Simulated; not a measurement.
**Charge state −1 of S_O in Al2O3 (R-3c)**

One charge state (−1) of a substitutional impurity in Al2O3 (R-3c), run in a cell of 80 host atoms with 1 O taken out and 1 S put in.

Program: an electronic-structure code. Level of theory: plane-wave PAW DFT, PBEsol; relaxation and single points of a defect supercell at fixed charge in a uniform background. Results are calculated unless marked as measured.

### 1. The starting structure

The cell holds 80 atoms: 32 Al, 47 O and 1 S. Its edges and angles: a = 10.278 Å, b = 10.278 Å, c = 10.278 Å, α = 55.3°, β = 55.3°, γ = 55.3°. It derives from Al2O3 (space group R-3c). Nearest the centre at fractional (0.625, 0.278, 0.472): S49 at 0.00 Å, Al2 at 1.86 Å, Al41 at 1.86 Å, Al53 at 1.97 Å, Al54 at 1.97 Å, O16 at 2.53 Å, O80 at 2.53 Å, O58 at 2.62 Å. The cell carries charge −1.

Coordinates:

```xyz
80
Lattice="4.7733 2.7559 8.6752 -4.7733 2.7559 8.6752 0.0000 -5.5117 8.6752" Properties=species:S:1:pos:R:3 pbc="T T T"
Al    0.0000    0.0000    8.4317
Al    0.0000    0.0000   11.0876
Al    0.0000    0.0000    1.9253
Al    0.0000    0.0000    4.5811
O     0.9268   -1.3779    5.4220
O     1.6567    0.1137    7.5908
O    -1.6567   -0.1137    5.4220
O     0.7299    1.4916    5.4220
O    -0.7299   -1.4916    7.5908
O    -0.9268    1.3779    7.5908
Al    0.0000   -2.7559   12.7694
Al    0.0000   -2.7559   15.4252
Al    0.0000   -2.7559    6.2629
Al    0.0000   -2.7559    8.9188
O     0.9268   -4.1338    9.7597
O     1.6567   -2.6422   11.9285
O    -1.6567   -2.8696    9.7597
O     0.7299   -1.2642    9.7597
O    -0.7299   -4.2475   11.9285
O    -0.9268   -1.3779   11.9285
Al   -2.3867    1.3779   12.7694
Al   -2.3867    1.3779   15.4252
Al   -2.3867    1.3779    6.2629
Al   -2.3867    1.3779    8.9188
O    -1.4598    0.0000    9.7597
O    -0.7299    1.4916   11.9285
O    -4.0434    1.2642    9.7597
O    -1.6567    2.8696    9.7597
O    -3.1166   -0.1137   11.9285
O    -3.3135    2.7559   11.9285
Al   -2.3867   -1.3779   17.1070
Al   -2.3867   -1.3779   19.7628
Al   -2.3867   -1.3779   10.6005
Al   -2.3867   -1.3779   13.2564
O    -1.4598   -2.7559   14.0973
O    -0.7299   -1.2642   16.2661
O    -4.0434   -1.4916   14.0973
O    -1.6567    0.1137   14.0973
O    -3.1166   -2.8696   16.2661
O    -3.3135    0.0000   16.2661
Al    2.3867    1.3779   12.7694
Al    2.3867    1.3779   15.4252
Al    2.3867    1.3779    6.2629
Al    2.3867    1.3779    8.9188
O     3.3135    0.0000    9.7597
O     4.0434    1.4916   11.9285
O     0.7299    1.2642    9.7597
O     3.1166    2.8696    9.7597
S     1.6567   -0.1137   11.9285
O     1.4598    2.7559   11.9285
Al    2.3867   -1.3779   17.1070
Al    2.3867   -1.3779   19.7628
Al    2.3867   -1.3779   10.6005
Al    2.3867   -1.3779   13.2564
O     3.3135   -2.7559   14.0973
O     4.0434   -1.2642   16.2661
O     0.7299   -1.4916   14.0973
O     3.1166    0.1137   14.0973
O     1.6567   -2.8696   16.2661
O     1.4598    0.0000   16.2661
Al    0.0000    2.7559   17.1070
Al    0.0000    2.7559   19.7628
Al    0.0000    2.7559   10.6005
Al    0.0000    2.7559   13.2564
O     0.9268    1.3779   14.0973
O     1.6567    2.8696   16.2661
O    -1.6567    2.6422   14.0973
O     0.7299    4.2475   14.0973
O    -0.7299    1.2642   16.2661
O    -0.9268    4.1338   16.2661
Al    0.0000    0.0000   21.4446
Al    0.0000    0.0000   24.1004
Al    0.0000    0.0000   14.9382
Al    0.0000    0.0000   17.5940
O     0.9268   -1.3779   18.4349
O     1.6567    0.1137   20.6037
O    -1.6567   -0.1137   18.4349
O     0.7299    1.4916   18.4349
O    -0.7299   -1.4916   20.6037
O    -0.9268    1.3779   20.6037
```

Screening for the image-charge correction: ε∞ = (3.29, 3.29, 3.26), ε0 = (9.66, 9.66, 11.75), from a response run on this crystal (DFPT, PBEsol) at that run's own cell.

The cell's shortest repeat is 9.5 Å.

The total moment is held at 1 μB.

### 2. Relaxing the atoms, PBEsol

Each atom starts 0.05 Å or so off its site in a random direction: a symmetric start keeps its symmetry, and would miss off-centre moves and Jahn–Teller distortions. Forces are taken at one point at (¼, ¼, ¼). The cell holds 1 electron more than the neutral one, with a uniform background that keeps it neutral on the whole. The electron count is odd, so at least one spin is unpaired; this run locks the moment at 1 μB.

Input file qm1_M1.relax/input.yaml:

```yaml
crystal:
  lattice:
    - [2.38665266, 1.37793456, 4.33762254]
    - [-2.38665266, 1.37793456, 4.33762254]
    - [0.0, -2.75586912, 4.33762254]
  atoms:
    - { symbol: Al, position: [0.6479532, 0.6479532, 0.6479532] }
    - { symbol: Al, position: [0.8520468, 0.8520468, 0.8520468] }
    - { symbol: Al, position: [0.1479532, 0.1479532, 0.1479532] }
    - { symbol: Al, position: [0.3520468, 0.3520468, 0.3520468] }
    - { symbol: O, position: [0.44416831, 0.05583169, 0.75] }
    - { symbol: O, position: [0.94416831, 0.25, 0.55583169] }
    - { symbol: O, position: [0.05583169, 0.75, 0.44416831] }
    - { symbol: O, position: [0.75, 0.44416831, 0.05583169] }
    - { symbol: O, position: [0.25, 0.55583169, 0.94416831] }
    - { symbol: O, position: [0.55583169, 0.94416831, 0.25] }
  supercell: [2, 2, 2]
  defects: [{ substitution: { at: 48, symbol: S } }]
total_charge: -1
basis:
  ecutwfc: 420
  xc_grid: 2
hamiltonian:
  xc: pbesol
  pseudopotentials: { kind: paw, paw: { folder: soft_1 }, xc_functional: pbe }
kpoints:
  mp_grid: { grid: [1, 1, 1], shift: [0.25, 0.25, 0.25] }
magnetization:
  spin_polarized: true
  initial_magnetization: 1
  spin_locking: { lock_magnetization: hard }
scf:
  occupations: { method: fixed }
  max_iter: 80
output:
  forces: true
  charged_corrections: { epsilon: [3.29, 3.29, 3.26], static_epsilon: [9.66, 9.66, 11.75] }
relax:
  f_tol: 0.02
  max_steps: 80
  random_displacement: { amplitude: 0.05, seed: 422 }
checkpoint:
  write: "../qm1_M1.relax.run"
  compress: false
  write_wavefunctions: true
  write_every: 100000
```

Started as:

```console
> dft run input.yaml --threads 4 --pin off --max-ram 7536MiB --backend cpu --events-out ev --progress --plain --runs-dir out
```

Numbers of over 12 decimals in the logs are rounded to 6 here.

Log:

```text
[... repeated set-up lines and file paths are left out, and long positions are rounded to six places ...]
Engine: dft, aarch64-unknown-linux-gnu
Pseudopotentials: kind: paw
Pseudopotential: Al, paw, valence charge 3, recommended cutoff 420 eV (normal), soft_1/Al.paw
Pseudopotential: O, paw, valence charge 6, recommended cutoff 420 eV (normal), soft_1/O.paw
Pseudopotential: S, paw, valence charge 6, recommended cutoff 420 eV (normal), soft_1/S.paw
Functional definition: PBEsol
  exchange = pbesol_x
  correlation = pbesol_c
Crystal: 80 atoms, lattice volume = 684.717 Å³
Basis set: ecut = 420 eV, 13355 PW (Γ), exchange–correlation on 144×144×144 points (8 copies of the dense FFT grid, shifted against one another)
Bands: 273, of which v1, the nominal top of the filled ones, is band 193 counted from 1 (192 counted from 0)
Symmetry: 1 space group operations
k-points: 1
Non-local potential: Al, projectors of the file, l = 0: 2, l = 1: 2, l = 2: 1
Non-local potential: O, projectors of the file, l = 0: 2, l = 1: 2, l = 2: 1
Non-local potential: S, projectors of the file, l = 0: 2, l = 1: 2, l = 2: 1
PAW form: soft (Blöchl's): semilocal exchange-correlation on the pseudo side does not see the compensation charge
PAW frozen core: Al, regenerated for the run's functional, and the local potential with it (the file was generated under x = pbe(κ = 0.804, μ = 0.219515), c = pbe(β = 0.066725))
PAW frozen core: O, regenerated for the run's functional, and the local potential with it (the file was generated under x = pbe(κ = 0.804, μ = 0.219515), c = pbe(β = 0.066725))
PAW frozen core: S, regenerated for the run's functional, and the local potential with it (the file was generated under x = pbe(κ = 0.804, μ = 0.219515), c = pbe(β = 0.066725))
PAW one-centre angular grid: Al, 110 points (default); XC on 64 Gauss nodes
PAW one-centre angular grid: O, 110 points (default); XC on 64 Gauss nodes
PAW one-centre angular grid: S, 110 points (default); XC on 64 Gauss nodes
Initial density: superposition of atomic densities (chi_scale 0.1, normalization cell, long waves kept (reshape's long-wave potential 0.29 eV rms))
Starting moments: Σ|m| = 1 μB on 80 of 80 sites
Initial wavefunctions: pseudopotential atomic-orbital guess
Functional: x = pbesol(κ = 0.804, μ = 0.123457), c = pbesol(β = 0.046)
SCF iter   1: F=—  HF=-44155.436656 eV  |F-HF|=—  |Δ(HF+E_count)|=         —  Δρ=5.56e-2 (↑5.55e-2 ↓5.56e-2)  dr2=8.61e1  dr2_m=8.35e-2  M=1.000 μB ∫|m|=1.001 μB  β_m=0.30  ethr=3.10e-3  ⟨swp⟩=7.0  Hψ=1708  notcnv=0  defer=154
preconditioner: auto → Resta (q_TF=auto, 2.479 Å⁻¹)  ε∞=3.4  [insulator: Δε(μ)=0.103 eV  Ē_g=18.141 eV  n_scr=174 (ndim 8)  ℏωp=27.8 eV  f_vac=0.000  ε∞_Penn≈3.4]
spin=Collinear: Resta preconditioning applied to the charge; magnetization (m = ρ↑ − ρ↓) channel mixes plain (no charge-response kernel on spin).
SCF iter   2: F=—  HF=-44137.856096 eV  |F-HF|=—  |Δ(HF+E_count)|=    1.76e1  Δρ=2.83e-2 (↑2.76e-2 ↓2.83e-2)  dr2=2.19e1  dr2_m=8.14e-3  M=1.000 μB ∫|m|=1.007 μB  β_m=0.44  ethr=3.10e-3  ⟨swp⟩=3.0  Hψ=924  notcnv=0  defer=152
SCF iter   3: F=—  HF=-44131.909400 eV  |F-HF|=—  |Δ(HF+E_count)|=    5.95e0  Δρ=1.21e-2 (↑1.19e-2 ↓1.21e-2)  dr2=2.23e0  dr2_m=3.74e-4  M=1.000 μB ∫|m|=1.012 μB  β_m=0.66  ethr=3.10e-3  ⟨swp⟩=3.0  Hψ=797  notcnv=0  defer=154
SCF iter   4: F=—  HF=-44131.443938 eV  |F-HF|=—  |Δ(HF+E_count)|=   4.65e-1  Δρ=2.78e-3 (↑2.78e-3 ↓2.61e-3)  dr2=2.02e-1  dr2_m=1.51e-3  M=1.000 μB ∫|m|=1.020 μB  β_m=0.62  ethr=5.79e-4  ⟨swp⟩=3.0  Hψ=874  notcnv=0  defer=155
SCF iter   5: F=—  HF=-44131.413097 eV  |F-HF|=—  |Δ(HF+E_count)|=   3.08e-2  Δρ=8.63e-4 (↑8.63e-4 ↓6.80e-4)  dr2=1.98e-2  dr2_m=4.52e-4  M=1.000 μB ∫|m|=1.021 μB  β_m=0.74  ethr=5.25e-5  ⟨swp⟩=3.0  Hψ=688  notcnv=0  defer=157
SCF iter   6: F=—  HF=-44131.411976 eV  |F-HF|=—  |Δ(HF+E_count)|=   1.12e-3  Δρ=4.95e-4 (↑4.95e-4 ↓4.02e-4)  dr2=4.56e-3  dr2_m=1.03e-4  M=1.000 μB ∫|m|=1.021 μB  β_m=0.67  ethr=5.13e-6  ⟨swp⟩=3.5  Hψ=697  notcnv=0  defer=157
SCF iter   7: F=—  HF=-44131.411788 eV  |F-HF|=—  |Δ(HF+E_count)|=   1.88e-4  Δρ=1.50e-4 (↑1.50e-4 ↓8.14e-5)  dr2=3.94e-4  dr2_m=2.68e-5  M=1.000 μB ∫|m|=1.021 μB  β_m=0.83  ethr=1.18e-6  ⟨swp⟩=2.0  Hψ=837  notcnv=0  defer=157
SCF iter   8: F=—  HF=-44131.411822 eV  |F-HF|=—  |Δ(HF+E_count)|=   3.41e-5  Δρ=3.47e-5 (↑3.47e-5 ↓3.05e-5)  dr2=2.52e-5  dr2_m=4.21e-7  M=1.000 μB ∫|m|=1.021 μB  β_m=0.79  ethr=1.02e-7  ⟨swp⟩=2.5  Hψ=690  notcnv=0  defer=157
SCF iter   9: F=-44131.411815 eV  HF=-44131.411818 eV  |F-HF|=3.27e-6  |Δ(HF+E_count)|=   3.95e-6  Δρ=1.38e-5 (↑1.38e-5 ↓1.31e-5)  dr2=4.52e-6  dr2_m=3.51e-8  M=1.000 μB ∫|m|=1.021 μB  ethr=2.60e-9  ⟨swp⟩=4.0  Hψ=1612  notcnv=0
SCF 1 converged in 9 iterations: F = -44131.411815 eV  dr2 = 4.52e-6
  greatest PAW one-centre occupation: 0.890 electrons in one spin orbital (limit 2), on the S atom at site 48 (counted from 0), in its partial waves of l = 0
relax step   1: F+E_penalty+E_count = -44131.41181473 eV  Δ(F+E_penalty+E_count) = +0.000e0 eV  max|allowed force component| = 8.532e0 eV/Å  Δτ_max = 0.0000 Å  (9 SCF iters, dr2 threshold 1.00e-5 eV, accepted)
[... the SCF cycles and remarks between the steps are left out from here to the last step ...]
relax step   2: F+E_penalty+E_count = -44135.44276716 eV  Δ(F+E_penalty+E_count) = -4.031e0 eV  max|allowed force component| = 2.405e0 eV/Å  Δτ_max = 0.1952 Å  (6 SCF iters, dr2 threshold 1.00e-4 eV, accepted)
relax step   3: F+E_penalty+E_count = -44136.73438900 eV  Δ(F+E_penalty+E_count) = -1.292e0 eV  max|allowed force component| = 2.923e-1 eV/Å  Δτ_max = 0.1397 Å  (5 SCF iters, dr2 threshold 1.00e-4 eV, accepted)
relax step   4: F+E_penalty+E_count = -44136.76661925 eV  Δ(F+E_penalty+E_count) = -3.223e-2 eV  max|allowed force component| = 1.075e-1 eV/Å  Δτ_max = 0.0298 Å  (5 SCF iters, dr2 threshold 5.34e-6 eV, accepted)
relax step   5: F+E_penalty+E_count = -44136.76876471 eV  Δ(F+E_penalty+E_count) = -2.145e-3 eV  max|allowed force component| = 8.162e-3 eV/Å  Δτ_max = 0.0035 Å  (5 SCF iters, dr2 threshold 7.22e-7 eV, accepted)
iter 1 solved again at ethr=1.84e-11 eV; its pass at ethr=3.10e-3 eV (dr2=7.09e-8 eV) is discarded
SCF iter   1: F=—  HF=-44136.768765 eV  |F-HF|=—  |Δ(HF+E_count)|=         —  Δρ=2.17e-6 (↑2.17e-6 ↓2.01e-6)  dr2=7.07e-8  dr2_m=3.37e-10  M=1.000 μB ∫|m|=1.021 μB  β_m=0.30  ethr=1.84e-11  ⟨swp⟩=1.0  Hψ=1242  notcnv=0  defer=157
SCF iter   2: F=-44136.768765 eV  HF=-44136.768765 eV  |F-HF|=4.29e-9  |Δ(HF+E_count)|=   8.42e-9  Δρ=1.26e-6 (↑1.26e-6 ↓1.18e-6)  dr2=2.36e-8  dr2_m=1.93e-10  M=1.000 μB ∫|m|=1.021 μB  ethr=1.84e-11  ⟨swp⟩=3.0  Hψ=1050  notcnv=0
SCF 6 converged in 2 iterations: F = -44136.768765 eV  dr2 = 2.36e-8
relax step   6: F+E_penalty+E_count = -44136.76876473 eV  Δ(F+E_penalty+E_count) = -2.081e-8 eV  max|allowed force component| = 8.166e-3 eV/Å  Δτ_max = 0.0000 Å  (2 SCF iters, accepted)
NSCF: frozen V_eff on 1 k-points
the band table was solved once a step of the walk had ended and its energy, with any forces and stress, was formed, with the checks that follow a solve (2823 applications of the Hamiltonian). They found nothing against the state; [...]
SCF converged after 2 iterations
Magnetization: 1.0000 μB (193.0000 up, 192.0000 down)
Absolute magnetization: 1.0209 μB (∫|ρ↑−ρ↓|, with the PAW one-centre terms)
Spin contamination: 0.0001 ħ² per cell (⟨S²⟩ above its minimum at these occupations)
Per-site moments (μB) at R_I (Å): [(0.00446665, 0.758366), (0.00221251, 0.742910), (0.00402751, 0.765556), [... 77 left out ...]
Free energy (F): -44136.768765 eV
Harris-Foulkes:  -44136.768765 eV  (|F-HF|=4.29e-9)
Internal energy: -44136.768765 eV  (E = F + TS)
E sigma→0 (E₀):  -44136.768765 eV
Fermi energy:    14.049452 (↑ 14.049452, ↓ 8.809717) eV
--- Per-component energies (eV) ---
  E_band       = 536.962875
  E_kinetic    = 9078.344691
  E_local      = -15455.174760  (includes V_loc(G=0)·N_el)
  E_nonlocal   = 2819.177193
  E_hartree    = 5863.165960
  E_xc         = -4719.484994
  E_vxc        = -5434.658706  (∫ρ·V_xc dr)
  E_paw        = -22618.777313  (= ΣΔE_a)
  E_vpaw       = -2197.095837  (= ΣTr[D̂ρ^β])
  E_aug_tail   = 0.037202  (compensation charges beyond the density's cutoff)
  E_ewald      = -19106.389675
  E_core_change = 2.332931  (= ΣΔE_core)
  E_smearing   = -0.000000  (= −TS)
  E_closure    = -0.000000  (closes the sum)
  E_deformation_potential = -18.752517  (in the stress; not in F)
  Σ components = -44136.768765   (vs F -44136.768765, Δ=0.00e0)
--- Forces (eV/Å), atoms counted from 1 ---
  atom   1  Al    -0.00120680     0.00200377    -0.00293914
  atom   2  Al     0.00330511     0.00063629    -0.00259207
  [... 13 atoms left out ...]
  atom  16  O     -0.00025887     0.00133472    -0.00017866
  [... 1 atom left out ...]
  atom  18  O     -0.00247217    -0.00048538    -0.00215045
  [... 22 atoms left out ...]
  atom  41  Al    -0.00202237    -0.00038182     0.00293025
  [... 3 atoms left out ...]
  atom  45  O     -0.00160505    -0.00016874     0.00137886
  [... 3 atoms left out ...]
  atom  49  S     -0.00573766     0.00816620    -0.00038552
  [... 3 atoms left out ...]
  atom  53  Al     0.00139359    -0.00531793    -0.00454633
  atom  54  Al     0.00333988    -0.00428485     0.00476088
  [... 3 atoms left out ...]
  atom  58  O      0.00170403     0.00202931     0.00275755
  [... 21 atoms left out ...]
  atom  80  O     -0.00074994     0.00021235    -0.00068193
  max |Σ_I F_I| component: 1.15e-5 eV/Å
--- Charged-cell corrections in eV (Makov–Payne, q = -1.000 e, ε = [9.660, 9.660, 11.750]) ---
  F (periodic)     = -44136.768765  (uncorrected; the corrections below are reported, never added to it)
  E_corr1          = +0.228800  (monopole, q²α_M/2ε̄L, of the cell on which ε is isotropic)
  F Makov-Payne    = -44136.539965  (F + E_corr1; no measured alignment; for a localised charge, not one spread in a band: unchecked)
  no potential alignment in this run, which stands beside a crystal: run the host's input off dft write-host-input, and read the two finished runs by dft place-levels (neither reads a slab, a wire or a sheet, whose cell leaves a vacuum)
--- Band table (eV) ---
  k-point 0 ↑: bands = ["-11.4521", "-10.9364", "-10.5477", "-10.4946", [... 265 left out ...] "20.6167", "20.6763", "20.7068", "20.7696"]
  k-point 0 ↓: bands = ["-11.4355", "-10.9204", "-10.5320", "-10.4799", [... 265 left out ...] "20.6554", "20.7160", "20.7480", "20.8122"]
--- Relaxed structure (6 steps of the walk, 6 accepted, 0 SCFs on fresh bases) ---
  F+E_penalty+E_count = -44136.76876473 eV   max|allowed force component| = 8.166e-3 eV/Å
  atoms:
    - { symbol: Al, position: [0.322778, 0.320085, 0.322445] }
    - { symbol: Al, position: [0.394877, 0.450024, 0.418782] }
    [... 13 atoms left out ...]
    - { symbol: O, position: [0.470427, 0.119610, 0.783099] }
    [... 1 atom left out ...]
    - { symbol: O, position: [0.367384, 0.222107, 0.527718] }
    [... 22 atoms left out ...]
    - { symbol: Al, position: [0.856154, 0.330295, 0.299079] }
    [... 3 atoms left out ...]
    - { symbol: O, position: [0.721032, 0.022450, 0.376769] }
    [... 3 atoms left out ...]
    - { symbol: S, position: [0.625521, 0.290217, 0.458855] }
    [... 3 atoms left out ...]
    - { symbol: Al, position: [0.565545, 0.064357, 0.580270] }
    - { symbol: Al, position: [0.685499, 0.168804, 0.684718] }
    [... 3 atoms left out ...]
    - { symbol: O, position: [0.883657, 0.221362, 0.526966] }
    [... 21 atoms left out ...]
    - { symbol: O, position: [0.780627, 0.965986, 0.629465] }
```

Run time: 1.8 min. Hardware: 4 threads of Arm Neoverse V1, shared host; peak memory 2.3 GiB.

Step by step:

```
step  energy less that of the first step (eV)  largest force component (eV/Å)
   1                                   0.0000                          8.5324
   2                                  -4.0310                          2.4048
   3                                  -5.3226                          0.2923
   4                                  -5.3548                          0.1075
   5                                  -5.3570                          0.0082
   6                                  -5.3570                          0.0082
```

The atoms that moved most (Å, from the sites as typed, ahead of the random displacement, the mean shift of all atoms taken out):

| atom | dx | dy | dz | length |
| --- | --- | --- | --- | --- |
| Al2 | -0.268 | 0.018 | -0.121 | 0.295 |
| Al41 | 0.118 | 0.241 | 0.121 | 0.295 |
| Al53 | 0.001 | -0.086 | -0.099 | 0.131 |
| Al54 | 0.075 | -0.044 | 0.098 | 0.131 |
| S49 | -0.061 | 0.106 | 0.000 | 0.123 |
| O25 | -0.095 | -0.037 | -0.053 | 0.115 |
| O7 | 0.080 | 0.064 | 0.053 | 0.115 |
| O47 | -0.073 | 0.015 | -0.064 | 0.098 |

The largest force component ends at 0.0082 eV/Å, within the tolerance of 0.02 eV/Å. The energy fell by 5.36 eV, counted from the randomly displaced start.

Neighbours of S49 at the end:

| atom | distance (Å) |
| --- | --- |
| Al41 | 2.098 |
| Al2 | 2.098 |
| Al53 | 2.187 |
| Al54 | 2.187 |
| O80 | 2.686 |
| O16 | 2.686 |
| O18 | 2.728 |
| O58 | 2.728 |
| O47 | 2.742 |
| O65 | 2.742 |

(Continued in part 2 of 2.)

[Logs are printed without paths, hosts, clocks, repeated set-up lines and the standing remarks that a program may print on its own settings, such as how far it seeks lower states.]

[Hosts, paths, dates, database ids (printed as entryN), source tags and the programs' standing remarks are cut or masked in the printed files.]

[A defect's name tells the site on which it was built; relaxed atoms can leave that site.]

[For some hosts the program warned that the k-mesh of the response run may be too coarse for force constants and the static dielectric constant; such warnings are not shown here.]
